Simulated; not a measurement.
# Preparing ZnO (P6_3mc) as a host crystal, part 2 of 3

Before any defect goes in: ZnO (P6_3mc) at rest, and how it screens a charge.

Plane-wave PAW DFT, r2SCAN; relaxation of the host's cell and atoms; PAW set soft_1 (the session's first sound run).

So far. Step 3 (Dielectric tensors of the host): The principal values of the electronic dielectric tensor are 5.30, 5.30 and 5.34. The principal values of the static dielectric tensor are 10.11, 10.11 and 10.97.

### Step 4. Defect free supercell relaxed in its symmetry

This cell, the one that will hold the defects, is built from the relaxed host. Its coarser k-points can move the atoms a little, so it is relaxed from the symmetric sites, as the reference for the test of stability.

This step: plane-wave PAW DFT, r2SCAN; relaxation of the defect-free supercell in its symmetry; PAW set soft_1.

System of this step: ZnO (P6_3mc). The cell holds 72 atoms: 36 Zn and 36 O. Cell: a = 9.705 Å, b = 9.705 Å, c = 10.424 Å, α = 90.0°, β = 90.0°, γ = 120.0°.

pristine.symmetric/input.yaml reads:

```yaml
crystal:
  lattice:
    - [9.7046860791, 0.0, 0.0]
    - [-4.8523430396, 8.4045046803, 0.0]
    - [0.0, 0.0, 10.4244164997]
  atoms:
    - { symbol: Zn, position: [0.2222222222, 0.1111111111, 0.2502087556] }
    - { symbol: Zn, position: [0.1111111111, 0.2222222222, 0.0002087556] }
    - { symbol: O, position: [0.2222222222, 0.1111111111, 0.4399462444] }
    - { symbol: O, position: [0.1111111111, 0.2222222222, 0.1899462443] }
    - { symbol: Zn, position: [0.2222222222, 0.1111111111, 0.7502087556] }
    - { symbol: Zn, position: [0.1111111111, 0.2222222222, 0.5002087556] }
    - { symbol: O, position: [0.2222222222, 0.1111111111, 0.9399462444] }
    - { symbol: O, position: [0.1111111111, 0.2222222222, 0.6899462444] }
    - { symbol: Zn, position: [0.2222222222, 0.4444444444, 0.2502087556] }
    - { symbol: Zn, position: [0.1111111111, 0.5555555556, 0.0002087556] }
    - { symbol: O, position: [0.2222222222, 0.4444444444, 0.4399462444] }
    - { symbol: O, position: [0.1111111111, 0.5555555556, 0.1899462443] }
    - { symbol: Zn, position: [0.2222222222, 0.4444444444, 0.7502087556] }
    - { symbol: Zn, position: [0.1111111111, 0.5555555556, 0.5002087556] }
    - { symbol: O, position: [0.2222222222, 0.4444444444, 0.9399462444] }
    - { symbol: O, position: [0.1111111111, 0.5555555556, 0.6899462444] }
    - { symbol: Zn, position: [0.2222222222, 0.7777777778, 0.2502087556] }
    - { symbol: Zn, position: [0.1111111111, 0.8888888889, 0.0002087556] }
    - { symbol: O, position: [0.2222222222, 0.7777777778, 0.4399462444] }
    - { symbol: O, position: [0.1111111111, 0.8888888889, 0.1899462443] }
    - { symbol: Zn, position: [0.2222222222, 0.7777777778, 0.7502087556] }
    - { symbol: Zn, position: [0.1111111111, 0.8888888889, 0.5002087556] }
    - { symbol: O, position: [0.2222222222, 0.7777777778, 0.9399462444] }
    - { symbol: O, position: [0.1111111111, 0.8888888889, 0.6899462444] }
    - { symbol: Zn, position: [0.5555555556, 0.1111111111, 0.2502087556] }
    - { symbol: Zn, position: [0.4444444444, 0.2222222222, 0.0002087556] }
    - { symbol: O, position: [0.5555555556, 0.1111111111, 0.4399462444] }
    - { symbol: O, position: [0.4444444444, 0.2222222222, 0.1899462443] }
    - { symbol: Zn, position: [0.5555555556, 0.1111111111, 0.7502087556] }
    - { symbol: Zn, position: [0.4444444444, 0.2222222222, 0.5002087556] }
    - { symbol: O, position: [0.5555555556, 0.1111111111, 0.9399462444] }
    - { symbol: O, position: [0.4444444444, 0.2222222222, 0.6899462444] }
    - { symbol: Zn, position: [0.5555555556, 0.4444444444, 0.2502087556] }
    - { symbol: Zn, position: [0.4444444444, 0.5555555556, 0.0002087556] }
    - { symbol: O, position: [0.5555555556, 0.4444444444, 0.4399462444] }
    - { symbol: O, position: [0.4444444444, 0.5555555556, 0.1899462443] }
    - { symbol: Zn, position: [0.5555555556, 0.4444444444, 0.7502087556] }
    - { symbol: Zn, position: [0.4444444444, 0.5555555556, 0.5002087556] }
    - { symbol: O, position: [0.5555555556, 0.4444444444, 0.9399462444] }
    - { symbol: O, position: [0.4444444444, 0.5555555556, 0.6899462444] }
    - { symbol: Zn, position: [0.5555555556, 0.7777777778, 0.2502087556] }
    - { symbol: Zn, position: [0.4444444444, 0.8888888889, 0.0002087556] }
    - { symbol: O, position: [0.5555555556, 0.7777777778, 0.4399462444] }
    - { symbol: O, position: [0.4444444444, 0.8888888889, 0.1899462443] }
    - { symbol: Zn, position: [0.5555555556, 0.7777777778, 0.7502087556] }
    - { symbol: Zn, position: [0.4444444444, 0.8888888889, 0.5002087556] }
    - { symbol: O, position: [0.5555555556, 0.7777777778, 0.9399462444] }
    - { symbol: O, position: [0.4444444444, 0.8888888889, 0.6899462444] }
    - { symbol: Zn, position: [0.8888888889, 0.1111111111, 0.2502087556] }
    - { symbol: Zn, position: [0.7777777778, 0.2222222222, 0.0002087556] }
    - { symbol: O, position: [0.8888888889, 0.1111111111, 0.4399462444] }
    - { symbol: O, position: [0.7777777778, 0.2222222222, 0.1899462443] }
    - { symbol: Zn, position: [0.8888888889, 0.1111111111, 0.7502087556] }
    - { symbol: Zn, position: [0.7777777778, 0.2222222222, 0.5002087556] }
    - { symbol: O, position: [0.8888888889, 0.1111111111, 0.9399462444] }
    - { symbol: O, position: [0.7777777778, 0.2222222222, 0.6899462444] }
    - { symbol: Zn, position: [0.8888888889, 0.4444444444, 0.2502087556] }
    - { symbol: Zn, position: [0.7777777778, 0.5555555556, 0.0002087556] }
    - { symbol: O, position: [0.8888888889, 0.4444444444, 0.4399462444] }
    - { symbol: O, position: [0.7777777778, 0.5555555556, 0.1899462443] }
    - { symbol: Zn, position: [0.8888888889, 0.4444444444, 0.7502087556] }
    - { symbol: Zn, position: [0.7777777778, 0.5555555556, 0.5002087556] }
    - { symbol: O, position: [0.8888888889, 0.4444444444, 0.9399462444] }
    - { symbol: O, position: [0.7777777778, 0.5555555556, 0.6899462444] }
    - { symbol: Zn, position: [0.8888888889, 0.7777777778, 0.2502087556] }
    - { symbol: Zn, position: [0.7777777778, 0.8888888889, 0.0002087556] }
    - { symbol: O, position: [0.8888888889, 0.7777777778, 0.4399462444] }
    - { symbol: O, position: [0.7777777778, 0.8888888889, 0.1899462443] }
    - { symbol: Zn, position: [0.8888888889, 0.7777777778, 0.7502087556] }
    - { symbol: Zn, position: [0.7777777778, 0.8888888889, 0.5002087556] }
    - { symbol: O, position: [0.8888888889, 0.7777777778, 0.9399462444] }
    - { symbol: O, position: [0.7777777778, 0.8888888889, 0.6899462444] }
basis:
  ecutwfc: 500
  xc_grid: 2
hamiltonian:
  xc: r2scan
  pseudopotentials: { kind: paw, paw: { folder: soft_1 } }
kpoints:
  mp_grid: { grid: [1, 1, 1] }
scf:
  occupations: { method: fermi_dirac, width: 0.01 }
  max_iter: 100
  lower_state_search: "off"
output:
  forces: true
relax:
  f_tol: 0.015
  max_steps: 60
  escape_saddle: false
checkpoint:
  write: "../pristine.symmetric.run"
  compress: false
  write_wavefunctions: false
  write_every: 100000
```

Run with:

```sh
$ dft run input.yaml --threads 32 --pin off --max-ram 84787MiB --backend cuda --events-out ev --progress --plain --runs-dir out --max-vram 78GiB
```

Numbers of over 12 decimals in the logs are rounded to 6 here.

Log:

```text
[...]
device memory: the entry about to start is reckoned to put 3.9 GiB on a device that reports 180.7 GiB free (of which the cap on the GPU budget leaves the run 78.0 GiB)
GPU FFT provider: cuFFT
GPU libraries: cuBLAS 13.8.1, cuFFT 12.4.0, cuSOLVER 12.3.2
GPU matrix products: emulated (plane waves: as basis.precision tells), large ones in fixed point in workspaces of 1.00 GiB
Crystal: 72 atoms, lattice volume = 850.248 Å³
Basis set: ecut = 500 eV, 21561 PW (Γ), exchange–correlation on 144×144×160 points (8 copies of the dense FFT grid, shifted against one another)
Bands: 396, of which v1, the nominal top of the filled ones, is band 324 counted from 1 (323 counted from 0)
Symmetry: 216 space group operations
[...]
k-points: 1
[...]
GPU buffer pool allocated for 414720 grid points (all kernels)
GPU transforms: local potential and band sums: pruned to the plane-wave sphere, on 72×72×80
[...]
SCF iter   1: F=-140183.271781 eV  HF=-140233.383484 eV  |Δ(HF+E_count)|=         —  Δρ=1.25e-1  dr2=6.94e1  dr2_τ=1.73e0  Hψ=1573
[...]
SCF iter   3: F=-140214.532046 eV  HF=-140215.388683 eV  |Δ(HF+E_count)|=   7.22e-1  Δρ=2.17e-2  dr2=3.17e0  dr2_τ=7.28e-2  Hψ=733
automatic band count: iteration 3 solves 375 bands in place of 396: the levels show a gap, and the empty bands left out lie too high to hold charge; the band table lists the bands solved (type scf.n_extra_bands for more)
SCF iter   4: F=-140215.535291 eV  HF=-140215.387920 eV  |Δ(HF+E_count)|=   7.63e-4  Δρ=8.27e-3  dr2=2.79e-1  dr2_τ=1.07e-2  Hψ=634
[...]
SCF iter   9: F=-140215.578343 eV  HF=-140215.578343 eV  |Δ(HF+E_count)|=   4.20e-6  Δρ=8.33e-6  dr2=4.45e-7  dr2_τ=2.15e-8  Hψ=1293
SCF 1 converged in 9 iterations: F = -140215.578343 eV  dr2 = 4.45e-7
[...]
relax step   1: F+E_penalty+E_count = -140215.57834341 eV  Δ(F+E_penalty+E_count) = +0.000e0 eV  max|allowed force component| = 1.324e-2 eV/Å  Δτ_max = 0.0000 Å  (9 SCF iters, dr2 threshold 5.63e-6 eV, accepted)
[...]
SCF iter   3: F=-140215.578344 eV  HF=-140215.578344 eV  |Δ(HF+E_count)|=   5.35e-8  Δρ=2.59e-6  dr2=4.61e-8  dr2_τ=1.65e-9  Hψ=1006
SCF 2 converged in 3 iterations: F = -140215.578344 eV  dr2 = 4.61e-8
relax step   2: F+E_penalty+E_count = -140215.57834351 eV  Δ(F+E_penalty+E_count) = -9.767e-8 eV  max|allowed force component| = 1.325e-2 eV/Å  Δτ_max = 0.0000 Å  (3 SCF iters, accepted)
[...]
SCF iter   2: F=-140215.578344 eV  HF=-140215.578344 eV  |Δ(HF+E_count)|=   4.39e-9  Δρ=1.18e-6  dr2=1.52e-8  dr2_τ=4.22e-10  Hψ=1012
SCF 3 converged in 2 iterations: F = -140215.578344 eV  dr2 = 1.52e-8
SCF converged after 2 iterations
Free energy (F): -140215.578344 eV
[...]
Internal energy: -140215.578344 eV  (E = F + TS)
E sigma→0 (E₀):  -140215.578344 eV
Fermi energy:    7.568908 eV
[...]
--- Forces (eV/Å), atoms counted from 1 ---
  atom   1  Zn    -0.00000000     0.00000000     0.01351164
  atom   2  Zn     0.00000000    -0.00000000     0.01351164
  atom   3  O     -0.00000000     0.00000000    -0.01299388
  atom   4  O      0.00000000    -0.00000000    -0.01299388
  atom   5  Zn    -0.00000000     0.00000000     0.01351164
  atom   6  Zn     0.00000000    -0.00000000     0.01351164
  [... 66 more lines of this table ...]
  max |Σ_I F_I| component: 1.86e-2 eV/Å
--- Relaxed structure (2 steps of the walk, 2 accepted, 0 SCFs on fresh bases) ---
  F+E_penalty+E_count = -140215.57834351 eV   max|allowed force component| = 1.325e-2 eV/Å
  atoms:
    - { symbol: Zn, position: [0.222222, 0.111111, 0.2502087556] }
    - { symbol: Zn, position: [0.111111, 0.222222, 0.000209] }
    - { symbol: O, position: [0.222222, 0.111111, 0.439946] }
    - { symbol: O, position: [0.111111, 0.222222, 0.189946] }
    - { symbol: Zn, position: [0.222222, 0.111111, 0.7502087556] }
    - { symbol: Zn, position: [0.111111, 0.222222, 0.5002087556] }
  [... 66 more lines of this table ...]
```

Run time: 2.4 s. Hardware: 1 × NVIDIA GB200 with 32 threads of Arm Neoverse V2, shared host; peak memory 1.2 GiB; 5.7 s of CPU time.

No atom moved by 0.005 Å in the relaxation.

### Step 5. Defect free supercell relaxed from displaced atoms

This step: plane-wave PAW DFT, r2SCAN; relaxation of the defect-free supercell from random displacements, a test of the host's stability; PAW set soft_1.

pristine.rattled/input.yaml, as its differences from pristine.symmetric/input.yaml of step 4:

```diff
@@ -94,6 +94,6 @@
   f_tol: 0.015
-  max_steps: 60
-  escape_saddle: false
+  max_steps: 120
+  random_displacement: { amplitude: 0.06, seed: 925 }
 checkpoint:
-  write: "../pristine.symmetric.run"
+  write: "../pristine.rattled.run"
   compress: false
```

Log:

```text
[...]
Crystal: 72 atoms, lattice volume = 850.248 Å³
Basis set: ecut = 500 eV, 21561 PW (Γ), exchange–correlation on 144×144×160 points (8 copies of the dense FFT grid, shifted against one another)
Bands: 396, of which v1, the nominal top of the filled ones, is band 324 counted from 1 (323 counted from 0)
Symmetry: 1 space group operations
k-points: 1
[...]
SCF iter   1: F=-140181.853609 eV  HF=-140231.763608 eV  |Δ(HF+E_count)|=         —  Δρ=1.24e-1  dr2=6.92e1  dr2_τ=1.76e0  Hψ=1578
[...]
SCF iter   3: F=-140213.040556 eV  HF=-140213.902243 eV  |Δ(HF+E_count)|=   6.88e-1  Δρ=2.17e-2  dr2=3.16e0  dr2_τ=7.29e-2  Hψ=733
[...]
SCF 1 converged in 10 iterations: F = -140214.085855 eV  dr2 = 2.10e-6
[...]
relax step   1: F+E_penalty+E_count = -140214.08585543 eV  Δ(F+E_penalty+E_count) = +0.000e0 eV  max|allowed force component| = 1.507e0 eV/Å  Δτ_max = 0.0000 Å  (10 SCF iters, dr2 threshold 5.63e-6 eV, accepted)
[...]
relax step   2: F+E_penalty+E_count = -140214.98007509 eV  Δ(F+E_penalty+E_count) = -8.942e-1 eV  max|allowed force component| = 8.388e-1 eV/Å  Δτ_max = 0.0377 Å  (6 SCF iters, dr2 threshold 1.00e-4 eV, accepted)
relax step   3: F+E_penalty+E_count = -140215.57828152 eV  Δ(F+E_penalty+E_count) = -5.982e-1 eV  max|allowed force component| = 1.683e-2 eV/Å  Δτ_max = 0.0480 Å  (7 SCF iters, dr2 threshold 4.40e-5 eV, accepted)
relax step   4: F+E_penalty+E_count = -140215.57828412 eV  Δ(F+E_penalty+E_count) = -2.600e-6 eV  max|allowed force component| = 1.716e-2 eV/Å  Δτ_max = 0.0000 Å  (5 SCF iters, accepted)
[...]
SCF iter   2: F=-140215.576279 eV  HF=-140215.576330 eV  |Δ(HF+E_count)|=   1.69e-3  Δρ=3.70e-4  dr2=4.30e-4  dr2_τ=1.21e-5  Hψ=769
[...]
SCF iter   7: F=-140215.578848 eV  HF=-140215.578848 eV  |Δ(HF+E_count)|=   2.15e-8  Δρ=9.61e-7  dr2=7.94e-9  dr2_τ=2.49e-10  Hψ=1234
SCF 5 converged in 7 iterations: F = -140215.578848 eV  dr2 = 7.94e-9
relax step   5: F+E_penalty+E_count = -140215.57884818 eV  Δ(F+E_penalty+E_count) = -5.641e-4 eV  max|allowed force component| = 5.278e-4 eV/Å  Δτ_max = 0.0060 Å  (7 SCF iters, accepted)
[...]
SCF iter   1: F=-140215.578848 eV  HF=-140215.578848 eV  |Δ(HF+E_count)|=         —  Δρ=9.60e-7  dr2=7.92e-9  dr2_τ=2.49e-10  Hψ=1450
[...]
SCF iter   2: F=-140215.578848 eV  HF=-140215.578848 eV  |Δ(HF+E_count)|=  5.53e-10  Δρ=5.66e-7  dr2=3.31e-9  dr2_τ=5.19e-11  Hψ=724
SCF 6 converged in 2 iterations: F = -140215.578848 eV  dr2 = 3.31e-9
SCF converged after 2 iterations
Free energy (F): -140215.578848 eV
[...]
Internal energy: -140215.578848 eV  (E = F + TS)
E sigma→0 (E₀):  -140215.578848 eV
Fermi energy:    7.568309 eV
[...]
--- Forces (eV/Å), atoms counted from 1 ---
  atom   1  Zn     0.00057378    -0.00011320     0.00044132
  atom   2  Zn    -0.00003852    -0.00042247     0.00048684
  atom   3  O      0.00012574    -0.00001127     0.00018854
  atom   4  O      0.00028174    -0.00029414     0.00031236
  atom   5  Zn    -0.00024723    -0.00009540     0.00008730
  atom   6  Zn     0.00014680     0.00027088     0.00011575
  [... 66 more lines of this table ...]
  max |Σ_I F_I| component: 1.19e-2 eV/Å
--- Relaxed structure (5 steps of the walk, 5 accepted, 0 SCFs on fresh bases) ---
  F+E_penalty+E_count = -140215.57884818 eV   max|allowed force component| = 5.278e-4 eV/Å
  atoms:
    - { symbol: Zn, position: [0.222041, 0.111274, 0.250443] }
    - { symbol: Zn, position: [0.110990, 0.222407, 0.000438] }
    - { symbol: O, position: [0.222070, 0.111266, 0.439989] }
    - { symbol: O, position: [0.110953, 0.222401, 0.189983] }
    - { symbol: Zn, position: [0.222105, 0.111269, 0.750461] }
    - { symbol: Zn, position: [0.110955, 0.222365, 0.500465] }
  [... 66 more lines of this table ...]
```

The job ended after 5.3 s (1 × NVIDIA GB200 with 32 threads; peak memory 1.2 GiB; 13 s of CPU time).

Step by step:

```
step  energy less that of the first step (eV)  largest force component (eV/Å)
   1                                   0.0000                          1.5067
   2                                  -0.8942                          0.8388
   3                                  -1.4924                          0.0168
   4                                  -1.4924                          0.0172
   5                                  -1.4930                          0.0005
```

The relaxation ends 21 meV an atom lower than the displaced start, with a largest force component of 5.3e-4 eV/Å.

### Step 6. Host on a dense mesh

This step: plane-wave PAW DFT, r2SCAN; single point of the defect-free host, a test of the k-point sampling; PAW set soft_1.

System of this step: ZnO (P6_3mc). It takes space group P6_3mc (No. 186, hexagonal). The conventional cell has a = 3.235 Å, b = 3.235 Å, c = 5.212 Å, α = 90.00°, β = 90.00°, γ = 120.00°. Nearest to Zn lie 4 O at 1.97 to 1.98 Å. O has 4 Zn at 1.97 to 1.98 Å nearest. Farther neighbours and most contacts between anions are not listed.

dense/input.yaml reads:

```yaml
crystal:
  lattice:
    - [3.2348953597, 0.0, 0.0]
    - [-1.6174476799, 2.8015015601, 0.0]
    - [0.0, 0.0, 5.2122082498]
  atoms:
    - { symbol: Zn, position: [0.6666666667, 0.3333333333, 0.5004175113] }
    - { symbol: Zn, position: [0.3333333333, 0.6666666667, 0.0004175113] }
    - { symbol: O, position: [0.6666666667, 0.3333333333, 0.8798924887] }
    - { symbol: O, position: [0.3333333333, 0.6666666667, 0.3798924887] }
basis:
  ecutwfc: 500
  xc_grid: 2
hamiltonian:
  xc: r2scan
  pseudopotentials: { kind: paw, paw: { folder: soft_1 } }
kpoints:
  mp_grid: { grid: [10, 10, 6] }
scf:
  occupations: { method: fermi_dirac, width: 0.01 }
  max_iter: 100
  lower_state_search: "off"
checkpoint:
  write: "../dense.run"
  compress: false
  write_wavefunctions: false
  write_every: 100000
```

Log:

```text
[...]
GPU FFT provider: cuFFT
GPU libraries: cuBLAS 13.8.1, cuFFT 12.4.0, cuSOLVER 12.3.2
[...]
Crystal: 4 atoms, lattice volume = 47.236 Å³
Basis set: ecut = 500 eV, 1165 PW (Γ), exchange–correlation on 48×48×80 points (8 copies of the dense FFT grid, shifted against one another)
Bands: 22, of which v1, the nominal top of the filled ones, is band 18 counted from 1 (17 counted from 0)
Symmetry: 12 space group operations
[...]
k-points: 56 of 600 (time reversal used)
[...]
GPU buffer pool allocated for 23040 grid points (all kernels)
[...]
SCF iter   1: F=-7788.065179 eV  HF=-7790.851699 eV  |Δ(HF+E_count)|=         —  Δρ=1.24e-1  dr2=3.82e0  dr2_τ=8.82e-2  Hψ=6256
[...]
SCF iter   9: F=-7789.864841 eV  HF=-7789.864841 eV  |Δ(HF+E_count)|=   2.05e-7  Δρ=6.57e-6  dr2=1.73e-8  dr2_τ=8.48e-10  Hψ=3317
SCF 1 converged in 9 iterations: F = -7789.864841 eV  dr2 = 1.73e-8
[...]
SCF converged after 9 iterations
Free energy (F): -7789.864841 eV
[...]
Internal energy: -7789.864841 eV  (E = F + TS)
E sigma→0 (E₀):  -7789.864841 eV
Fermi energy:    7.539017 eV
[...]
```

Run time: 1.1 s. Hardware: 1 × NVIDIA GB200 with 32 threads; peak memory 0.93 GiB; 2.1 s of CPU time.

### Step 7. Defect free supercell at the zone centre

The supercell is run at the zone centre, to see how far that sampling misses the dense mesh.

System of this step: ZnO (P6_3mc). The cell holds 72 atoms: 36 Zn and 36 O. Cell: a = 9.705 Å, b = 9.705 Å, c = 10.424 Å, α = 90.0°, β = 90.0°, γ = 120.0°.

pristine.sampling_gamma/input.yaml, as its differences from pristine.rattled/input.yaml of step 5:

```diff
@@ -90,10 +90,4 @@
   lower_state_search: "off"
-output:
-  forces: true
-relax:
-  f_tol: 0.015
-  max_steps: 120
-  random_displacement: { amplitude: 0.06, seed: 925 }
 checkpoint:
-  write: "../pristine.rattled.run"
+  write: "../pristine.sampling_gamma.run"
   compress: false
```

Log:

```text
[...]
GPU FFT provider: cuFFT
GPU libraries: cuBLAS 13.8.1, cuFFT 12.4.0, cuSOLVER 12.3.2
[...]
Crystal: 72 atoms, lattice volume = 850.248 Å³
Basis set: ecut = 500 eV, 21561 PW (Γ), exchange–correlation on 144×144×160 points (8 copies of the dense FFT grid, shifted against one another)
Bands: 396, of which v1, the nominal top of the filled ones, is band 324 counted from 1 (323 counted from 0)
Symmetry: 216 space group operations
[...]
k-points: 1
[...]
GPU buffer pool allocated for 414720 grid points (all kernels)
[...]
SCF iter   1: F=-140183.271652 eV  HF=-140233.383517 eV  |Δ(HF+E_count)|=         —  Δρ=1.25e-1  dr2=6.94e1  dr2_τ=1.73e0  Hψ=1573
[...]
SCF iter  10: F=-140215.578344 eV  HF=-140215.578344 eV  |Δ(HF+E_count)|=   9.29e-8  Δρ=1.12e-6  dr2=1.24e-8  dr2_τ=5.76e-10  Hψ=991
SCF 1 converged in 10 iterations: F = -140215.578344 eV  dr2 = 1.24e-8
[...]
SCF converged after 10 iterations
Free energy (F): -140215.578344 eV
[...]
Internal energy: -140215.578344 eV  (E = F + TS)
E sigma→0 (E₀):  -140215.578344 eV
Fermi energy:    7.568913 eV
[...]
```

Wall time 1.5 s (1 × NVIDIA GB200 with 32 threads); peak memory 1.1 GiB; 3.1 s of CPU time.

[end of part 2 of 3]

[Logs are printed without paths, hosts, clocks, repeated set-up lines and the standing remarks that a program may print on its own settings, such as how far it seeks lower states.]

[Hosts, paths, dates, database ids (printed as entryN), source tags and the programs' standing remarks are cut or masked in the printed files.]

[Runs of the host that timed out are not shown.]

[For some hosts the program warned that the k-mesh of the response run may be too coarse for force constants and the static dielectric constant; such warnings are not always shown.]

[The program warned that the k-mesh of a response run behind this text may be too coarse: force constants, and the static dielectric constant and all else formed from them, are not shown converged.]
